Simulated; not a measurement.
**Moving the knobs of a GW run on Ta3SBr7 (layers cut from the bulk crystal)**

Aim: change settings of a G0W0 run on Ta3SBr7 (layers cut from the bulk crystal) and see what moves.

Method: G0W0 on PBEsol, plane waves, PAW.

**1. The starting structure**

The cell holds 11 atoms: 1 S, 7 Br and 3 Ta. Its edges and angles: a = 6.968 Å, b = 6.968 Å, c = 30.100 Å, α = 90.0°, β = 90.0°, γ = 120.0°. It derives from Ta3SBr7. Vacuum lies along c.

The structure was relaxed with PBEsol-D3(BJ). The runs that relaxed it are not among those shown. Spin-orbit coupling is left out unless a step names it. The default PAW set here is soft_2. Its files were made with PBE. The Coulomb interaction is cut off across the vacuum.

**2. The base run: 3×3×1 mesh, 1016 empty bands, screening to 50 eV**

G0W0 replaces the xc potential by the self-energy, built once from these orbitals. Only a window of levels is corrected, while the sums run over the empty bands that the input names.

Contents of input.yaml:

```yaml
crystal:
  lattice:
    - [6.9677561323, 0.0006758079, 0.0]
    - [-3.4844726573, 6.0339105293, 0.0]
    - [0.0, 0.0, 30.1]
  atoms:
    - { symbol: S, position: [0.3556310482, 0.6443689518, 0.4427540215] }
    - { symbol: Br, position: [0.3621912545, 0.1476464251, 0.453756065] }
    - { symbol: Br, position: [0.8523535749, 0.6378087455, 0.453756065] }
    - { symbol: Br, position: [0.8523606638, 0.1476393362, 0.4537533043] }
    - { symbol: Ta, position: [0.2198581253, 0.7801418747, 0.5004988422] }
    - { symbol: Ta, position: [0.627176084, 0.7801413675, 0.500498784] }
    - { symbol: Ta, position: [0.2198586325, 0.372823916, 0.500498784] }
    - { symbol: Br, position: [0.02229874, 0.97770126, 0.5464805061] }
    - { symbol: Br, position: [0.0156077695, 0.4743577109, 0.557244371] }
    - { symbol: Br, position: [0.5256422891, 0.9843922305, 0.557244371] }
    - { symbol: Br, position: [0.5256387583, 0.4743612417, 0.5572459785] }
  periodic: [true, true, false]
kpoints:
  mp_grid: { grid: [3, 3, 1] }
hamiltonian:
  xc: pbesol
scf:
  occupations: { method: fixed }
  convergence: { dr2_threshold: 1.0e-10 }
gw:
  n_empty_bands: 1016
  ecut_chi: 50.0
  qp_bands: [v3, c3]
  qp_kpoints: band_edges
  screening: { model: contour_deformation }
```

The run is started by

```sh
$ dft run input.yaml --threads 8 --pin off --max-ram 17510MiB --backend cpu --events-out ev --progress --plain --runs-dir out
```

Numbers of over 12 decimals in the logs are rounded to 6 here.

Log:

```text
Warning: the atoms were moved onto the symmetric positions of the space group found under crystal.symmetry.tolerance 1.0e-5 (fractional; no operation is sought that the atoms, as they stand in a round, miss by more than twice it, and no atom is moved by as much as it), and the run uses the moved positions. Before a round's move an operation carried an atom to 1.33e-4 Å from where it should land, the largest such dist [...]
Engine: dft, aarch64-unknown-linux-gnu
Pseudopotentials: kind: paw
Pseudopotential: S, paw, valence charge 6, recommended cutoff 420 eV (normal), S.paw
Pseudopotential: Br, paw, valence charge 7, recommended cutoff 420 eV (normal), Br.paw
Pseudopotential: Ta, paw, valence charge 13, recommended cutoff 420 eV (normal), Ta.paw
Functional definition: PBEsol
  exchange = pbesol_x
  correlation = pbesol_c
Crystal: 11 atoms, lattice volume = 1265.560 Å³
Basis set: ecut = 420 eV, 24779 PW (Γ)
Bands: 58, of which v1, the nominal top of the filled ones, is band 47 counted from 1 (46 counted from 0)
Symmetry: 6 space group operations
Space group: P3m1 (ITA 156), of the structure as read, at distance tolerance 1.1e-4 Å
k-points: 3 of 9 (time reversal used)
Non-local potential: S, projectors of the file, l = 0: 2, l = 1: 2, l = 2: 2
Non-local potential: Br, projectors of the file, l = 0: 2, l = 1: 2, l = 2: 2
Non-local potential: Ta, projectors of the file, l = 0: 3, l = 1: 2, l = 2: 2, l = 3: 1
PAW form: soft (Blöchl's): semilocal exchange-correlation on the pseudo side does not see the compensation charge
PAW frozen core: S, regenerated for the run's functional, and the local potential with it (the file was generated under x = pbe(κ = 0.804, μ = 0.219515), c = pbe(β = 0.066725))
PAW frozen core: Br, regenerated for the run's functional, and the local potential with it (the file was generated under x = pbe(κ = 0.804, μ = 0.219515), c = pbe(β = 0.066725))
PAW frozen core: Ta, regenerated for the run's functional, and the local potential with it (the file was generated under x = pbe(κ = 0.804, μ = 0.219515), c = pbe(β = 0.066725))
PAW one-centre angular grid: S, 110 points (default); XC on 64 Gauss nodes
PAW one-centre angular grid: Br, 110 points (default); XC on 64 Gauss nodes
PAW one-centre angular grid: Ta, 590 points (default); XC on 64 Gauss nodes
Initial density: superposition of atomic densities (neutral atoms: chi_scale 0, normalization atom), corrected by the library's trained network
Initial wavefunctions: pseudopotential atomic-orbital guess
Functional: x = pbesol(κ = 0.804, μ = 0.123457), c = pbesol(β = 0.046)
SCF iter   1: F=—  HF=-49470.156499 eV  |F-HF|=—  |Δ(HF+E_count)|=         —  Δρ=2.86e-3  dr2=1.55e-1  ethr=1.77e-3  ⟨swp⟩=8.0  Hψ=888  notcnv=0  defer=25
[...]
E_kinetic    = 2146.513902
  E_local      = -119011.272120  (includes V_loc(G=0)·N_el)
  E_nonlocal   = 576.160106
  E_hartree    = 58106.404398
  E_xc         = -2579.162432
  E_vxc        = -1427.575125  (∫ρ·V_xc dr)
  E_paw        = -40823.181067  (= ΣΔE_a)
  E_vpaw       = -433.808631  (= ΣTr[D̂ρ^β])
  E_aug_tail   = 0.000435  (compensation charges beyond the density's cutoff)
  E_ewald      = 52113.048863
  E_core_change = 1.348781  (= ΣΔE_core)
  E_smearing   = -0.000000  (= −TS)
  E_closure    = -0.000000  (closes the sum)
  Σ components = -49470.139135   (vs F -49470.139135, Δ=0.00e0)
--- Band table (eV) ---
  k-point 0: bands = [... 43 lower, -6.5180, -5.7728, -5.2513, -5.2513, -4.0889, -3.1025, -3.1025, -2.2509 (-2.2509°), ... 7 higher]
  k-point 1: bands = [... 43 lower, -6.6897, -5.7586, -5.2115, -5.1213, -4.1506, -3.0516, -3.0453, -2.4766, ... 7 higher]
  k-point 2: bands = [... 43 lower, -7.0961, -5.6109, -5.2391, -5.0970, -4.1150, -3.2576, -2.8231, -2.4712, ... 7 higher]
  ° read free of the cell's end (the report's vacuum.weakly_bound_levels)
--- G₀W₀: contour deformation, 7 samples at zero and on the imaginary axis and 1 off it, 9 q-points, 1016 empty bands' worth ---
  eigenvalues of the whole cell's RPA ε∞ on this k-mesh (on a slab, of 1 + 4πα/V) = 1.1581, 2.3927, 2.3927; static W/v taken at q = 0 is 0.596274
  gw.qp_kpoints: band_edges: 3 of 3 stored k-points solved, in 1 pass; an edge of the gap read off the rows below is read off those points alone
  `?` marks the rows in doubt; gw_qp.tsv's column doubts and the gw_qp event give each row's grounds
    ik  band        ε_KS         Σx   Σc(E_QP)       V_xc       Z   E_QP_lin       E_QP  E_QP is
     0    45     -5.7728   -18.0585     1.2122   -16.5902  0.7121    -6.0366    -6.0290  root
     0    46     -5.2513   -17.8524     0.9046   -16.7256  0.7109    -5.4775    -5.4734  root
     0    47     -5.2513   -17.8524     0.9046   -16.7256  0.7109    -5.4775    -5.4734  root
     0    48     -4.0889   -12.1365    -3.5528   -16.7592  0.7124    -3.1472    -3.0189  root ?
     0    49     -3.1025   -13.0761    -4.3301   -18.2808  0.7067    -2.0961    -2.2280  root ?
     0    50     -3.1025   -13.0761    -4.3301   -18.2808  0.7067    -2.0961    -2.2280  root ?
     1    45     -5.7586   -18.3009     1.2776   -16.7792  0.7084    -6.0096    -6.0027  root
     1    46     -5.2115   -18.3683     0.9611   -17.2213  0.7087    -5.3999    -5.3973  root
     1    47     -5.1213   -18.0711     0.8662   -17.0051  0.7170    -5.3237    -5.3211  root
     1    48     -4.1506   -12.4637    -3.6053   -16.8795  0.7169    -3.2174    -3.3401  root ?
     1    49     -3.0516   -12.4301    -4.4710   -17.7570  0.7084    -2.0733    -2.1958  root ?
     1    50     -3.0453   -13.0580    -4.1457   -18.4405  0.6896    -2.0611    -1.8085  root ?
     2    45     -5.6109   -18.7283     1.3987   -17.0647  0.7173    -5.8816    -5.8758  root
     2    46     -5.2391   -18.1933     0.9153   -17.1021  0.7070    -5.4174    -5.4149  root
     2    47     -5.0970   -18.5108     0.9127   -17.4299  0.7149    -5.2669    -5.2652  root
     2    48     -4.1150   -12.6465    -3.3290   -17.0239  0.7146    -3.1918    -3.0666  root ?
     2    49     -3.2576   -12.5042    -4.5432   -17.9407  0.6720    -2.3054    -2.3644  root ?
     2    50     -2.8231   -12.5891    -4.2934   -18.0502  0.9016    -1.5609    -1.6554  root
[key lines of the parts left out:]
SCF converged after 11 iterations
Free energy (F): -49470.139135 eV
Fermi energy:    -5.097025 eV
```

Elapsed: 8.7 min, on 8 threads of Arm Neoverse V2, shared host; peak memory 9 GiB; 68 min of CPU time.

The column dr2 measures how far the density is from self-consistency, as an energy; F and HF (Harris–Foulkes) agree once it is small.

This step gave:

| Item | Value |
| --- | --- |
| bands summed | 1063 |
| plane waves in the screening matrix | 989 |
| q-points in the mesh | 9 |
| G0W0 gap on the mesh | 1.925 eV |
| k of the valence top | 0.3333, 0.3333, 0 |
| k of the conduction bottom | 0, 0.3333, 0 |
| starting gap on the mesh | 0.9465 eV |
| Z at the valence top | 0.7149 |
| Z at the conduction bottom | 0.7169 |
| least direct G0W0 gap on the computed points | 1.981 eV |

The gap on the mesh goes from 0.95 eV to 1.93 eV, a correction of +0.98 eV. The program marks an edge row as in doubt. Between the two edge states, bare exchange in place of the xc potential would open the gap by 5.50 eV, and correlation takes back 4.52 eV.

**3. Variant: accuracy level**

input.yaml: that of step 2 with these lines changed.

```diff
@@ -24,6 +24,5 @@
   occupations: { method: fixed }
-  convergence: { dr2_threshold: 1.0e-10 }
 gw:
-  n_empty_bands: 1016
-  ecut_chi: 50.0
+  n_empty_bands: 2873
+  ecut_chi: 100
   qp_bands: [v3, c3]
@@ -31 +30,2 @@
   screening: { model: contour_deformation }
+accuracy: high
```

Log:

```text
Warning: the atoms were moved onto the symmetric positions of the space group found under crystal.symmetry.tolerance 1.0e-5 (fractional; no operation is sought that the atoms, as they stand in a round, miss by more than twice it, and no atom is moved by as much as it), and the run uses the moved positions. Before a round's move an operation carried an atom to 1.33e-4 Å from where it should land, the largest such dist [...]
[... 8 set-up lines as in the run before ...]
Crystal: 11 atoms, lattice volume = 1265.560 Å³
Basis set: ecut = 420 eV, 24779 PW (Γ)
Bands: 58, of which v1, the nominal top of the filled ones, is band 47 counted from 1 (46 counted from 0)
[... 2 set-up lines as in the run before ...]
k-points: 3 of 9 (time reversal used)
[... 5 set-up lines as in the run before ...]
[...]
[... 5 set-up lines as in the run before ...]
SCF iter   1: F=—  HF=-49470.156238 eV  |F-HF|=—  |Δ(HF+E_count)|=         —  Δρ=2.86e-3  dr2=1.55e-1  ethr=1.77e-3  ⟨swp⟩=8.0  Hψ=888  notcnv=0  defer=25
preconditioner: auto → Resta (q_TF=auto, 1.769 Å⁻¹)  ε∞=1.9  [insulator: Δε(μ)=0.997 eV  Ē_g=9.112 eV  n_scr=94 (ndim 8)  ℏωp=8.7 eV  f_vac=0.763  ε∞_Penn≈1.9  vacuum switching on, ρ_ref=6.0e-3 e/Å³]
SCF iter   2: F=—  HF=-49470.143373 eV  |F-HF|=—  |Δ(HF+E_count)|=   1.29e-2  Δρ=1.49e-3  dr2=5.33e-2  ethr=1.65e-4  ⟨swp⟩=4.3  Hψ=391  notcnv=0  defer=26
SCF iter   3: F=—  HF=-49470.138421 eV  |F-HF|=—  |Δ(HF+E_count)|=   4.95e-3  Δρ=7.82e-4  dr2=1.26e-2  ethr=5.67e-5  ⟨swp⟩=3.7  Hψ=291  notcnv=0  defer=26
SCF iter   4: F=—  HF=-49470.139015 eV  |F-HF|=—  |Δ(HF+E_count)|=   5.94e-4  Δρ=4.39e-4  dr2=4.85e-3  ethr=1.34e-5  ⟨swp⟩=3.0  Hψ=323  notcnv=0  defer=26
SCF iter   5: F=—  HF=-49470.138760 eV  |F-HF|=—  |Δ(HF+E_count)|=   2.55e-4  Δρ=1.40e-4  dr2=1.50e-4  ethr=5.15e-6  ⟨swp⟩=2.3  Hψ=255  notcnv=0  defer=26
SCF iter   6: F=—  HF=-49470.138904 eV  |F-HF|=—  |Δ(HF+E_count)|=   1.44e-4  Δρ=4.65e-5  dr2=5.87e-5  ethr=1.59e-7  ⟨swp⟩=3.7  Hψ=418  notcnv=0  defer=26
SCF iter   7: F=—  HF=-49470.138918 eV  |F-HF|=—  |Δ(HF+E_count)|=   1.37e-5  Δρ=9.37e-6  dr2=1.75e-6  ethr=6.24e-8  ⟨swp⟩=2.7  Hψ=285  notcnv=0  defer=26
SCF iter   8: F=—  HF=-49470.138919 eV  |F-HF|=—  |Δ(HF+E_count)|=   7.72e-7  Δρ=2.93e-6  dr2=1.24e-7  ethr=1.86e-9  ⟨swp⟩=3.0  Hψ=346  notcnv=0  defer=27
SCF iter   9: F=-49470.138919 eV  HF=-49470.138919 eV  |F-HF|=1.42e-8  |Δ(HF+E_count)|=   1.92e-7  Δρ=7.16e-7  dr2=7.43e-9  ethr=1.06e-10  ⟨swp⟩=21.3  Hψ=992  notcnv=0
SCF 1 converged in 9 iterations: F = -49470.138919 eV  dr2 = 7.43e-9
[...]
NSCF: frozen V_eff on 3 k-points
```

Wall time 8.5 min (8 threads); peak memory 14 GiB.

Against the base:

| setting | base | variant |
| --- | --- | --- |
| empty bands | 1016 | 2873 |
| screening cutoff (eV) | 50.0 | 100 |
| accuracy | - | high |

The run was cut off at the time limit after its SCF cycle had converged; no result of it is taken.

**4. Results**

```yaml
base: 1.93 eV, 8.7 min
accuracy_level: timeout, 8.5 min
```

What this shows: Accuracy level: the run ended as timeout. All runs here use a coarse mesh and modest cutoffs; they test settings and are not final values. The mesh in the plane is coarse for a sheet; gap and any exciton binding can still move on denser ones. The many-body steps are scalar-relativistic: spin-orbit coupling is not in them. The program marks a band-edge row as in doubt, so the gap is less sure than its digits.

[Paths, hosts, dates, memory and timing lines, banners, echoed tables and standing remarks are left out of the program output.]

[Logs are printed without paths, hosts, clocks, repeated set-up lines and the standing remarks that a program may print on its own settings, such as how far it seeks lower states.]

[Runs of the session that timed out or met a known fault of the program may be left out.]

[Cells called generated may have been cut or substituted from an entry of the Crystallography Open Database or the Materials Project.]

[Hosts, paths, dates, database ids (printed as entryN), source tags and the programs' standing remarks are cut or masked in the printed files.]
